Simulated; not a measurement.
## NiH (Fm-3m): the cell at rest

Aim: bring NiH (Fm-3m) to small forces and stress, as phonons need.

Main program and level: unnamed code; DFT PBEsol, scalar-relativistic, plane waves, PAW; PAW set soft_1.

This is a report of a sequence of runs, with most program output left out.

## 1. The starting structure

The structure is cubic, space group Fm-3m (No. 225). Conventional cell: a = 3.677 Å, b = 3.677 Å, c = 3.677 Å, α = 90.00°, β = 90.00°, γ = 90.00°. Ni has 6 H at 1.84 Å nearest. Nearest to H lie 6 Ni at 1.84 Å. Farther neighbours are not listed.

## 2. A coarse first look

First a cheap look: the gap decides the mesh and the occupations, the pressure tells how far the cell has to move.

Contents of input.yaml:

```yaml
crystal:
  lattice:
    - [0.0, 1.8386712457, 1.8386712457]
    - [1.8386712457, 0.0, 1.8386712457]
    - [1.8386712457, 1.8386712457, 0.0]
  atoms:
    - { symbol: Ni, position: [0.0, 0.0, 0.0] }
    - { symbol: H, position: [0.5, 0.5, 0.5] }
kpoints:
  mp_grid: { grid: [8, 8, 8] }
hamiltonian:
  xc: pbesol
  pseudopotentials: { kind: paw, paw: { folder: soft_1 }, xc_functional: pbe }
scf:
  occupations: { method: gaussian, width: 0.1 }
output:
  forces: true
  stress: true
  eigenvalues: true
```

On the command line:

```
$ dft run input.yaml --threads 4 --pin off --max-ram 10240MiB --backend cpu --events-out ev --progress --plain --runs-dir out
```

Wall time 0.35 s (4 threads of Arm Neoverse V1, shared host); peak memory 0.25 GiB; 0.77 s of CPU time.

This run has no spin polarisation, although Ni can carry a moment.

Numbers from this step:

```
pressure          : -0.9952 GPa
volume per atom   : 6.216 Å³
gap on the k-mesh : 0 eV
```

The coarse mesh shows no gap and a pressure of -1.0 GPa.

## 3. Relaxation

Harmonic phonons are second derivatives at a point where the forces vanish, and they are wanted at zero stress, so atoms and cell are relaxed first.

input.yaml, as its differences from that of step 2:

```diff
@@ -9,3 +9,3 @@
 kpoints:
-  mp_grid: { grid: [8, 8, 8] }
+  mp_grid: { grid: [20, 20, 20] }
 hamiltonian:
@@ -19 +19,10 @@
   eigenvalues: true
+  write_density: true
+  write_potential: true
+  elf: true
+  volumetric_format: npy
+relax:
+  adjacent_minimum: "off"
+  f_tol: 0.005
+  max_steps: 80
+  cell: { stress_tol: 0.05 }
```

The job ended after 4.1 s (4 threads; peak memory 0.34 GiB; 14 s of CPU time).

Relaxation path:

```
step  energy less that of the first step (eV)  largest force component (eV/Å)  pressure (GPa)  volume (Å³)
   1                                   0.0000                          0.0000           -1.28        12.43
   2                                  -0.0003                          0.0000           -0.52        12.39
   3                                  -0.0004                          0.0000            0.01        12.36
  4*                                  -0.0003                          0.0000            0.00        12.36
```

Relaxation steps marked * repeat the geometry before them on a plane-wave basis chosen anew for their cell, so energy and pressure can jump there.

Forces are held to the 48 operations that the run works with; a distortion that breaks them can't arise in this run.

```csv
"conventional cell, symmetrised",before,after,change
a (Å),3.677,3.670,-0.2 %
b (Å),3.677,3.670,-0.2 %
c (Å),3.677,3.670,-0.2 %
volume (Å³/atom),6.22,6.18,-0.6 %
```

Final coordinates:

```xyz
2
Lattice="0.0000 1.8351 1.8351 1.8351 0.0000 1.8351 1.8351 1.8351 0.0000" Properties=species:S:1:pos:R:3 pbc="T T T"
Ni    0.0000    0.0000    0.0000
H     1.8351    1.8351    1.8351
```

This step gave:

- pressure: 0.004351 GPa
- volume per atom: 6.180 Å³

Valence density in the ac plane of the conventional cell at fractional y = 0.000, with atoms of Ni and H within 0.2 Å of it. It is the smooth field of the valence electrons, not physical close to the nuclei.

Ten steps, logarithmic in the rise over the least value, from '0' (0 e/Å³) to '9' (53 e/Å³), each cell a mean:
```
97410011100258
65200000000135
22000000000012
00000011100000
00000244310000
11002578731001
21002699841001
11002589741001
00001356520000
00000122200000
11000000000001
43100000000024
87310011100257
98410012100269
```
Columns run along a (3.7 Å), rows up along c (3.7 Å), edges of the conventional cell, whose origin can differ from the input's. Atoms in or near the plane, at fractional coordinates: Ni at (0.00, 0.00), Ni at (0.50, 0.50), H at (0.50, 0.00), H at (0.00, 0.50).

Electrostatic potential energy in the ac plane of the conventional cell at fractional y = 0.000, with atoms of Ni and H within 0.2 Å of it. With pseudopotentials it is smooth inside the atoms' cores, unlike the true potential.

Ten even steps from '0' (-15 eV) to '9' (30 eV), each cell a mean:
```
86236520365237
42256655666423
22467666666642
55666533456665
66664222135666
24652267414663
02652489723650
03652378623652
56664234225665
66666422246766
34566655566653
21356666666422
74146632465226
97236500265248
```
Columns run along a (3.7 Å; values clipped at the 3rd and 97th percentile), rows up along c (3.7 Å), edges of the conventional cell, whose origin can differ from the input's. Atoms in or near the plane, at fractional coordinates: Ni at (0.00, 0.00), Ni at (0.50, 0.50), H at (0.50, 0.00), H at (0.00, 0.50).

ELF in the ac plane of the conventional cell at fractional y = 0.000, with atoms of Ni and H within 0.2 Å of it. It is the smooth field of the valence electrons, not physical close to the nuclei.

Ten even steps from '_' (0.17) to '@' (0.95), each cell a mean:
```
%%**..__..++%%@@%%--____--##
==::____..--++**++::____..--
__________........__________
____________________________
==--::______..::..______::--
%%##--____::**##++..__..++%%
@@%%==____==%%@@##::__..**@@
@@%%--____--##%%**..__..++%%
**++::____..--==::____..--++
....____________________....
____________________________
::..______::--==--::______..
##++..__..++%%%%##--____::**
@@##::__..**@@@@%%==____==%%
```
Columns run along a (3.7 Å), rows up along c (3.7 Å), edges of the conventional cell, whose origin can differ from the input's. Atoms in or near the plane, at fractional coordinates: Ni at (0.00, 0.00), Ni at (0.50, 0.50), H at (0.50, 0.00), H at (0.00, 0.50).

In this step the volume went from 6.22 to 6.18 Å³/atom.

## 4. Relaxing to small forces for the phonons

Phonons need a cell at rest on their own settings, so the relaxation is repeated with tight tolerances on forces and stress on the k mesh and occupations of the first response run.

input.yaml, the sections that differ from step 3:

```yaml
crystal:
  lattice:
    - [0.0, 1.8351164165, 1.8351164165]
    - [1.8351164165, 0.0, 1.8351164165]
    - [1.8351164165, 1.8351164165, 0.0]
  atoms:
    - { symbol: Ni, position: [0.0, 0.0, 0.0] }
    - { symbol: H, position: [0.5, 0.5, 0.5] }
scf:
  occupations: { method: methfessel_paxton, width: 0.2 }
output:
  forces: true
  stress: true
  eigenvalues: true
relax:
  adjacent_minimum: "off"
  f_tol: 0.001
  max_steps: 60
  cell: { stress_tol: 0.01 }
# kpoints, hamiltonian: as in step 3
```

Elapsed: 3.5 s, on 4 threads; peak memory 0.34 GiB.

Little changed from the start: no atom moved by 0.005 Å and no cell edge by 0.1 %.

This step gave:

```
pressure        : 0.001346 GPa
volume per atom : 6.179 Å³
```

The forces vanish by symmetry and the pressure is 0.001 GPa, within the tolerances set. The cell now holds 6.18 Å³/atom.

## 5. Results

- space group after relaxation (within 0.01 Å): Fm-3m
- lattice constant a: 3.670 Å
- lattice constant b: 3.670 Å
- lattice constant c: 3.670 Å
- volume per atom: 6.18 Å³

In words: The forces vanish by symmetry and the pressure is 0.001 GPa, within the tolerances set. The cell now holds 6.18 Å³/atom. The relaxation keeps the symmetry of its start, so it says nothing on stability against lower symmetry. The runs are without spin polarisation, although the cell has an odd electron count. The PAW files were made for PBE and serve the other functionals too.

[Logs are printed without paths, hosts, clocks, repeated set-up lines and the standing remarks that a program may print on its own settings, such as how far it seeks lower states.]

[Hosts, paths, dates, database ids (printed as entryN), source tags and the programs' standing remarks are cut or masked in the printed files.]
